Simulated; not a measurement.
## Cs (bcc): relaxation for a chemical potential

Aim: the relaxed structure and energy per atom of Cs (bcc), a reference for formation energies.

Program: an electronic-structure code. Level of theory: plane-wave PAW DFT, PBEsol; relaxation of a reference phase for chemical potentials; PAW set soft_1. Results are calculated unless marked as measured.

### 1. The starting structure

Symmetry: Im-3m, No. 229, cubic system. Conventional cell: a = 6.045 Å, b = 6.045 Å, c = 6.045 Å, α = 90.00°, β = 90.00°, γ = 90.00°.

### 2. Reference phase

Cell and atoms are relaxed together, until forces and stress fall under their thresholds.

Cs.pbesol/input.yaml

```yaml
crystal:
  lattice:
    - [-3.0225, 3.0225, 3.0225]
    - [3.0225, -3.0225, 3.0225]
    - [3.0225, 3.0225, -3.0225]
  atoms:
    - { symbol: Cs, position: [0.0, 0.0, 0.0] }
basis:
  ecutwfc: 420
  xc_grid: 2
hamiltonian:
  xc: pbesol
  pseudopotentials: { kind: paw, paw: { folder: soft_1 }, xc_functional: pbe }
kpoints:
  mp_grid: { grid: [9, 9, 9] }
scf:
  occupations: { method: fermi_dirac, width: 0.05 }
  max_iter: 150
output:
  forces: true
  stress: true
relax:
  f_tol: 0.01
  max_steps: 60
  cell: {}
checkpoint:
  write: "../Cs.pbesol.run"
  compress: false
  write_wavefunctions: false
  write_every: 100000
```

Command:

```sh
$ dft run input.yaml --threads 8 --pin off --max-ram 13189MiB --backend cpu --events-out ev --progress --plain --runs-dir out
```

Numbers of over 12 decimals in the logs are rounded to 6 here.

The log of the run:

```text
[... repeated set-up lines and file paths are left out, and long positions are rounded to six places ...]
Engine: dft, x86_64-unknown-linux-gnu
Pseudopotentials: kind: paw
Pseudopotential: Cs, paw, valence charge 9, recommended cutoff 420 eV (normal), soft_1/Cs.paw
Functional definition: PBEsol
  exchange = pbesol_x
  correlation = pbesol_c
Crystal: 1 atoms, lattice volume = 110.448 Å³
Basis set: ecut = 420 eV, 2171 PW (Γ), exchange–correlation on 72×72×72 points (8 copies of the dense FFT grid, shifted against one another)
Bands: 9, of which v1, the nominal top of the filled ones, is band 5 counted from 1 (4 counted from 0)
Symmetry: 48 space group operations
Space group: Im-3m (ITA 229), of the structure as read, at distance tolerance 4.8e-5 Å
k-points: 35 of 729
Non-local potential: Cs, projectors of the file, l = 0: 3, l = 1: 2, l = 2: 2, l = 3: 2
PAW form: soft (Blöchl's): semilocal exchange-correlation on the pseudo side does not see the compensation charge
PAW frozen core: Cs, regenerated for the run's functional, and the local potential with it (the file was generated under x = pbe(κ = 0.804, μ = 0.219515), c = pbe(β = 0.066725))
PAW one-centre angular grid: Cs, 194 points (default); XC on 64 Gauss nodes
Initial density: superposition of atomic densities (chi_scale 0.1, normalization cell)
Initial wavefunctions: pseudopotential atomic-orbital guess
Functional: x = pbesol(κ = 0.804, μ = 0.123457), c = pbesol(β = 0.046)
SCF iter   1: F=—  HF=-5585.945016 eV  |F-HF|=—  |Δ(HF+E_count)|=         —  Δρ=6.50e-3  dr2=3.26e-2  ethr=3.10e-3  ⟨swp⟩=6.0  Hψ=2608  notcnv=0
preconditioner: auto → Kerker (q_TF=auto, 1.796 Å⁻¹)  [metal: Δε(μ)=0.054 eV  Ē_g=2.725 eV  σ=0.050 eV  W_gap=0.25  n_scr=12 (ndim 8)  ℏωp=3.5 eV  f_vac=0.001  D(μ)=1.22/eV (n_scr^D=0)]
SCF iter   2: F=—  HF=-5585.936750 eV  |F-HF|=—  |Δ(HF+E_count)|=   8.27e-3  Δρ=3.60e-3  dr2=1.42e-2  ethr=3.62e-4  ⟨swp⟩=1.3  Hψ=614  notcnv=0
SCF iter   3: F=—  HF=-5585.931812 eV  |F-HF|=—  |Δ(HF+E_count)|=   4.94e-3  Δρ=7.31e-4  dr2=9.32e-4  ethr=1.58e-4  ⟨swp⟩=2.7  Hψ=613  notcnv=0
SCF iter   4: F=—  HF=-5585.931951 eV  |F-HF|=—  |Δ(HF+E_count)|=   1.40e-4  Δρ=1.53e-4  dr2=2.49e-5  ethr=1.04e-5  ⟨swp⟩=2.0  Hψ=457  notcnv=0
SCF iter   5: F=—  HF=-5585.931956 eV  |F-HF|=—  |Δ(HF+E_count)|=   4.97e-6  Δρ=3.49e-5  dr2=2.28e-6  ethr=2.77e-7  ⟨swp⟩=2.3  Hψ=451  notcnv=0
SCF iter   6: F=—  HF=-5585.931958 eV  |F-HF|=—  |Δ(HF+E_count)|=   1.08e-6  Δρ=9.71e-6  dr2=2.00e-7  ethr=2.54e-8  ⟨swp⟩=2.5  Hψ=474  notcnv=0
SCF iter   7: F=-5585.931958 eV  HF=-5585.931958 eV  |F-HF|=6.46e-9  |Δ(HF+E_count)|=   2.77e-7  Δρ=1.47e-6  dr2=3.64e-9  ethr=1.11e-9  ⟨swp⟩=4.3  Hψ=949  notcnv=0
SCF 1 converged in 7 iterations: F = -5585.931958 eV  dr2 = 3.64e-9
  greatest PAW one-centre occupation: 0.931 electrons in one spin orbital (limit 2), on the Cs atom at site 0 (counted from 0), in its partial waves of l = 0
relax step   1: F+E_penalty+E_count = -5585.93195780 eV  Δ(F+E_penalty+E_count) = +0.000e0 eV  max|allowed force component| = 0.000e0 eV/Å  Δτ_max = 0.0000 Å  P = -0.036 GPa  Ω = 110.448 Å³  (7 SCF iters, dr2 threshold 1.00e-7 eV, accepted)
Initial density: handed on by an earlier stage of this run
Initial wavefunctions: pseudopotential atomic-orbital guess (no wavefunctions were taken with the density)
iter 1 solved again at ethr=5.57e-8 eV; its pass at ethr=3.10e-3 eV (dr2=5.01e-6 eV) is discarded
SCF iter   1: F=—  HF=-5585.931958 eV  |F-HF|=—  |Δ(HF+E_count)|=         —  Δρ=1.44e-6  dr2=3.50e-9  ethr=5.57e-8  ⟨swp⟩=3.3  Hψ=3688  notcnv=0
SCF iter   2: F=—  HF=-5585.931958 eV  |F-HF|=—  |Δ(HF+E_count)|=   5.26e-7  Δρ=1.02e-6  dr2=1.85e-9  ethr=3.89e-11  ⟨swp⟩=2.0  Hψ=470  notcnv=0
SCF iter   3: F=—  HF=-5585.931958 eV  |F-HF|=—  |Δ(HF+E_count)|=   3.49e-9  Δρ=2.24e-7  dr2=6.07e-11  ethr=2.06e-11  ⟨swp⟩=2.3  Hψ=461  notcnv=0
SCF iter   4: F=—  HF=-5585.931958 eV  |F-HF|=—  |Δ(HF+E_count)|=  1.36e-11  Δρ=1.19e-7  dr2=2.06e-11  ethr=1.00e-12  ⟨swp⟩=5.2  Hψ=1083  notcnv=0
SCF iter   5: F=-5585.931958 eV  HF=-5585.931958 eV  |F-HF|=9.09e-13  |Δ(HF+E_count)|=  1.18e-11  Δρ=4.85e-8  dr2=2.63e-12  ethr=1.00e-12  ⟨swp⟩=5.3  Hψ=1089  notcnv=0
SCF 2 converged in 5 iterations: F = -5585.931958 eV  dr2 = 2.63e-12
relax step   2: F+E_penalty+E_count = -5585.93195780 eV  Δ(F+E_penalty+E_count) = -7.385e-10 eV  max|allowed force component| = 0.000e0 eV/Å  Δτ_max = 0.0000 Å  P = -0.036 GPa  Ω = 110.448 Å³  stress off target by 3.64e-2 GPa  SCF on the basis re-selected at this cell (its energy is not comparable with the rows above)  (5 SCF iters)
basis re-selected at this cell: Δ(F+E_penalty+E_count) = -7.385e-10 eV, ΔP = -0.000 GPa vs the last step (what re-selecting the basis moved, of the pressure what is left beyond the Pulay correction that the steps carried, after the strain that the cell walked [...]
SCF converged after 5 iterations
Free energy (F): -5585.931958 eV
Harris-Foulkes:  -5585.931958 eV  (|F-HF|=9.09e-13)
Internal energy: -5585.922216 eV  (E = F + TS)
E sigma→0 (E₀):  -5585.927087 eV
Entropy (-TS):   -0.009742 eV (-9.742 meV/atom)
Fermi energy:    2.333719 eV
--- Per-component energies (eV) ---
  E_band       = -90.849813
  E_kinetic    = 142.670294
  E_local      = -381.754970  (includes V_loc(G=0)·N_el)
  E_nonlocal   = 23.847306
  E_hartree    = 134.081428
  E_xc         = -176.629325
  E_vxc        = -135.527868  (∫ρ·V_xc dr)
  E_paw        = -4977.189513  (= ΣΔE_a)
  E_vpaw       = -8.247457  (= ΣTr[D̂ρ^β])
  E_aug_tail   = -0.000003  (compensation charges beyond the density's cutoff)
  E_ewald      = -351.091596
  E_core_change = 0.144164  (= ΣΔE_core)
  E_smearing   = -0.009742  (= −TS)
  E_closure    = 0.000000  (closes the sum)
  Σ components = -5585.931958   (vs F -5585.931958, Δ=0.00e0)
--- Forces (eV/Å), atoms counted from 1 ---
  atom   1  Cs     0.00000000    -0.00000000     0.00000000
  max |Σ_I F_I| component: 5.59e-31 eV/Å
--- Stress (GPa, compression-positive) ---
       -0.036435       0.000000      -0.000000
        0.000000      -0.036435      -0.000000
       -0.000000      -0.000000      -0.036435
  P = ⅓ Tr σ = -0.0364 GPa (-0.364 kbar)
--- Relaxed structure (1 steps of the walk, 1 accepted, 1 SCFs on fresh bases) ---
  F+E_penalty+E_count = -5585.93195780 eV   max|allowed force component| = 0.000e0 eV/Å   (the final SCF, on the basis selected at the relaxed cell)
  cell:  # Å, volume = 110.4483 Å³
    - [-3.0225, 3.0225, 3.0225]
    - [3.0225, -3.0225, 3.0225]
    - [3.0225, 3.0225, -3.0225]
  atoms:
    - { symbol: Cs, position: [0.0, 0.0, 0.0] }
```

Run time: 1.7 s. Hardware: 8 threads of INTEL XEON PLATINUM 8581C at 2.10GHz (Emerald Rapids), shared host; peak memory 0.48 GiB.

Little changed from the start: no atom moved by 0.005 Å and no cell edge by 0.1 %.

This step gave:

```
energy per atom on the program's zero : -5585.9271 eV
```

### 3. Summary of results

```json
{
  "volume per atom, start and end": "110.45 and 110.45 Å³",
  "cell vectors at the end, lengths": "5.235, 5.235, 5.235 Å"
}
```

What this shows: The energy per atom is on the program's own zero and has a meaning only in differences between runs alike.

[Logs are printed without paths, hosts, clocks, repeated set-up lines and the standing remarks that a program may print on its own settings, such as how far it seeks lower states.]

[Elemental Th, Pa, Ac and Ra were run at their measured lattice, without relaxation.]

[Hosts, paths, dates, database ids (printed as entryN), source tags and the programs' standing remarks are cut or masked in the printed files.]
